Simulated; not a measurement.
# Monolayer T-SnS2, strain +4 %: surface electronic structure, part 2 of 2

How far below the vacuum do the levels of monolayer T-SnS2, strain +4 % lie, and where along the normal do they sit? Spin–orbit coupling is left out of the bands unless a step names it.

DFT, PBEsol, plane-wave PAW, scalar-relativistic; PAW set soft_1.

So far, gap on the k-mesh (eV): step 3 (relaxation) 1.62.

The database entry behind the starting cell differs from later determinations by our own check (c about 0.5 % short), so it need not match the best structure at ambient conditions.

### Step 4. Bands by layer (continued)

The intensity has structure finer than the step of the table below, so its rows give means over 1 eV, whole bins alone (the curve runs from -22.5 to 1.44 eV). Peaks (eV: height): S K-beta -0.3: 99.7; S K-beta, E along x -0.4: 76.6; S K-beta, E along y -0.4: 76.6; S K-beta, E along z -0.2: 148; S L2,3 -10.9: 99.7.

Shapes are the site's partial DOS without matrix elements, which overweights lines from ligand s bands. Intensity against emission energy less the core level's binding energy, zero at the valence-band maximum; means over each step; values in % of the unpolarised maximum:

| emission energy less the core level's binding energy (eV) | S K-beta | S K-beta, E along x | S K-beta, E along y | S K-beta, E along z | S L2,3 |
| --- | --- | --- | --- | --- | --- |
| -21 | 0.317 | 0.322 | 0.322 | 0.309 | 0.609 |
| -20 | 0.305 | 0.311 | 0.311 | 0.293 | 0.567 |
| -19 | 0.182 | 0.183 | 0.183 | 0.181 | 0.391 |
| -18 | 0.159 | 0.158 | 0.158 | 0.162 | 0.453 |
| -17 | 0.168 | 0.165 | 0.165 | 0.175 | 0.612 |
| -16 | 0.195 | 0.188 | 0.188 | 0.208 | 0.915 |
| -15 | 0.243 | 0.228 | 0.228 | 0.274 | 1.58 |
| -14 | 0.360 | 0.309 | 0.309 | 0.462 | 3.77 |
| -13 | 0.715 | 0.543 | 0.543 | 1.06 | 16.4 |
| -12 | 1.00 | 0.833 | 0.833 | 1.34 | 39.6 |
| -11 | 0.894 | 0.830 | 0.830 | 1.02 | 82.6 |
| -10 | 0.752 | 0.774 | 0.774 | 0.707 | 22.8 |
| -9 | 0.941 | 1.03 | 1.03 | 0.752 | 4.37 |
| -8 | 1.72 | 2.04 | 2.04 | 1.08 | 2.09 |
| -7 | 5.62 | 7.31 | 7.31 | 2.25 | 3.19 |
| -6 | 8.77 | 10.6 | 10.6 | 5.06 | 6.76 |
| -5 | 8.99 | 8.34 | 8.34 | 10.3 | 7.97 |
| -4 | 18.3 | 19.9 | 19.9 | 15.0 | 4.64 |
| -3 | 32.1 | 35.5 | 35.5 | 25.3 | 4.88 |
| -2 | 43.8 | 45.4 | 45.4 | 40.4 | 4.49 |
| -1 | 54.2 | 52.4 | 52.4 | 58.0 | 1.86 |
| 0 | 72.1 | 54.3 | 54.3 | 108 | 0.779 |

Table of broadened DOS, unweighted empty DOS by E, zero at the valence-band maximum; read off at these points:

| E (eV) | broadened DOS, unweighted empty DOS (states/eV/cell) |
| --- | --- |
| 0.750 | 1.1e-4 |
| 1.000 | 0.00425 |
| 1.250 | 0.0486 |
| 1.500 | 0.256 |
| 1.750 | 0.635 |
| 2.000 | 0.989 |
| 2.250 | 1.43 |
| 2.500 | 2.03 |
| 2.545 | 2.10 |
| 2.750 | 1.80 |
| 3.000 | 0.711 |
| 3.250 | 0.119 |
| 3.500 | 0.0762 |
| 3.750 | 0.151 |
| 4.000 | 0.209 |
| 4.250 | 0.354 |
| 4.500 | 0.682 |
| 4.750 | 1.26 |
| 5.000 | 1.73 |
| 5.250 | 1.61 |
| 5.500 | 1.51 |
| 5.750 | 1.72 |
| 6.000 | 2.10 |
| 6.250 | 3.30 |
| 6.500 | 4.28 |
| 6.645 | 4.42 |
| 6.750 | 4.34 |
| 7.000 | 4.04 |

The spectra weight each projected shell by its atomic cross section (Dirac–Hartree–Slater) and angular factor, for linear light with the analyser at 10° from the polarisation. Broadening, on top of any smearing of the DOS itself: a Gaussian of 0.1 eV and a Lorentzian of 0.05 eV plus 0.05 times the binding energy (full widths), Fermi edge at 77 K. Each atom is damped by exp[−depth/(λ cos θ)], θ = 60° from the normal, λ from the universal curve. Curves are cut 10 eV under the photon energy, above any shell that the free atom's threshold puts out of reach, or at the lower edge of the window: 9.8 eV at 21.2 eV, 22.5 eV at 40.8 eV, 22.5 eV at 1486.7 eV, 22.5 eV at 8047.8 eV and 22.5 eV at 9251.7 eV. Dipole terms alone, which is rough above 3 keV; no background, satellites or final-state effects.

How the area divides among the shells (%):

| shell | 21.2 eV | 40.8 eV | 1486.7 eV | 8047.8 eV | 9251.7 eV |
| --- | --- | --- | --- | --- | --- |
| S 3s | 0.0 | 14.8 | 10.2 | 26.8 | 28.7 |
| S 3p | 91.7 | 9.2 | 4.8 | 1.8 | 1.7 |
| Sn 5s | 0.0 | 0.9 | 2.2 | 14.7 | 17.2 |
| Sn 5p | 8.3 | 1.9 | 1.9 | 6.4 | 6.7 |
| Sn 4d | 0.0 | 73.2 | 80.8 | 50.3 | 45.7 |

Regions along c: top from 10.0 to 14.4 Å, middle from 8.4 to 9.6 Å.

States with weight above 0.08 nearest the zero at K of the zone, within the window kept, -6.8 to 5.6 eV (levels that the program groups as degenerate share a row):

| E (eV) | weight, total | weight, top | weight, middle |
| --- | --- | --- | --- |
| -6.83 | 1.00 | 0.15 | 0.40 |
| -3.31 | 2.00 | 0.54 | 0.52 |
| -2.82 | 1.00 | 0.34 | 0.07 |
| -0.31 | 2.00 | 0.67 | 0.28 |
| 2.82 | 1.00 | 0.34 | 0.20 |

States with weight above 0.08 nearest the zero at Γ of the zone, within the window kept, -6.8 to 5.6 eV (levels that the program groups as degenerate share a row):

| E (eV) | weight, total | weight, top | weight, middle |
| --- | --- | --- | --- |
| -4.46 | 1.00 | 0.29 | 0.30 |
| -0.57 | 2.00 | 0.62 | 0.28 |
| -0.37 | 1.00 | 0.31 | 0.16 |
| -0.19 | 2.00 | 0.68 | 0.22 |
| 2.04 | 1.00 | 0.21 | 0.25 |
| 3.47 | 1.00 | 0.24 | 0.19 |
| 5.17 | 2.00 | 0.38 | 0.79 |

States with weight above 0.08 nearest the zero at M of the zone, within the window kept, -6.8 to 5.6 eV (levels that the program groups as degenerate share a row):

| E (eV) | weight, total | weight, top | weight, middle |
| --- | --- | --- | --- |
| -6.55 | 1.00 | 0.19 | 0.34 |
| -3.96 | 1.00 | 0.29 | 0.19 |
| -2.28 | 1.00 | 0.25 | 0.24 |
| -1.62 | 1.00 | 0.32 | 0.21 |
| -0.20 | 1.00 | 0.30 | 0.19 |
| -0.17 | 1.00 | 0.38 | 0.05 |
| 1.60 | 1.00 | 0.29 | 0.23 |
| 4.74 | 1.00 | 0.27 | 0.15 |

The largest force component on a free atom is 0.038 eV/Å, a little over the usual target of 0.03 eV/Å.

### Step 5. Summary of results

```json
{
  "ionisation potential": "7.00 eV",
  "electron affinity (Kohn–Sham)": "5.40 eV"
}
```

The valence top of monolayer T-SnS2, strain +4 % lies 7.00 eV below the vacuum and the lowest empty level 5.40 eV. The gap on the path is indirect, from a point between K and Γ to M. The scalar-relativistic gap is 0.23 eV wider than in the crystal as given, the usual direction, since the bands that disperse along the stacking narrow in few sheets; relaxation of the sheet may add to it. At 21.2 eV the valence spectrum has its highest listed peaks within 9.35 eV at 0.1 eV (S 3p), 1.6 eV (S 3p), 2.0 eV (S 3p) and 2.4 eV (S 3p). At 1486.7 eV the valence spectrum has its highest listed peaks within 13 eV at 0.1 eV (S 3p), 1.6 eV (S 3p), 2.4 eV (mixed, S 3p leading), 6.5 eV (Sn 5s) and 10.8 eV (S 3s), and the deeper Sn 4d line at 20.5 eV is higher still (without the spin–orbit splitting that a measurement shows). The shell named is the one with most of the intensity, cross sections included, not always the one with most states there. In the main run, from 1486.7 eV towards hard X-rays the S 3s share grows by 18 points, as its cross section falls more slowly with photon energy than those of the shells it gains on. The strain counts from the parent's lattice, not from this functional's own. Semilocal functionals put filled localised shells such as Sn 4d too near the top of the filled states. Spin–orbit coupling is left out, which matters for the heavy atoms here. The affinity uses the Kohn–Sham gap, which is too small, so the true affinity is lower and the true ionisation potential usually higher.

What the underlying runs cost (SnS2, 3 atoms, cutoff 420 eV), on shared hosts:

| run | level | k-mesh | hardware | wall time |
| --- | --- | --- | --- | --- |
| relaxation of atoms | PBEsol+D3(BJ) | 6×6×1 | 4 threads of Intel Xeon at 2.50GHz (Skylake/Cascade Lake) | 10 s |
| SCF, states at listed k-points and DOS | PBEsol | 12×12×1 | 4 threads of Intel Xeon at 2.50GHz (Skylake/Cascade Lake) | 14 s |
| SCF | PBEsol | 6×6×4 | 4 threads of Intel Xeon Platinum 8375C at 2.90GHz (Ice Lake) | 0.5 s |

[Logs are printed without paths, hosts, clocks, repeated set-up lines and the standing remarks that a program may print on its own settings, such as how far it seeks lower states.]

[Hosts, paths, dates, database ids (printed as entryN), source tags and the programs' standing remarks are cut or masked in the printed files.]

[Maps of the electrostatic potential energy from the program leave out the sawtooth potential of an applied field or a dipole correction, so their vacuum need not be flat; work functions include it.]
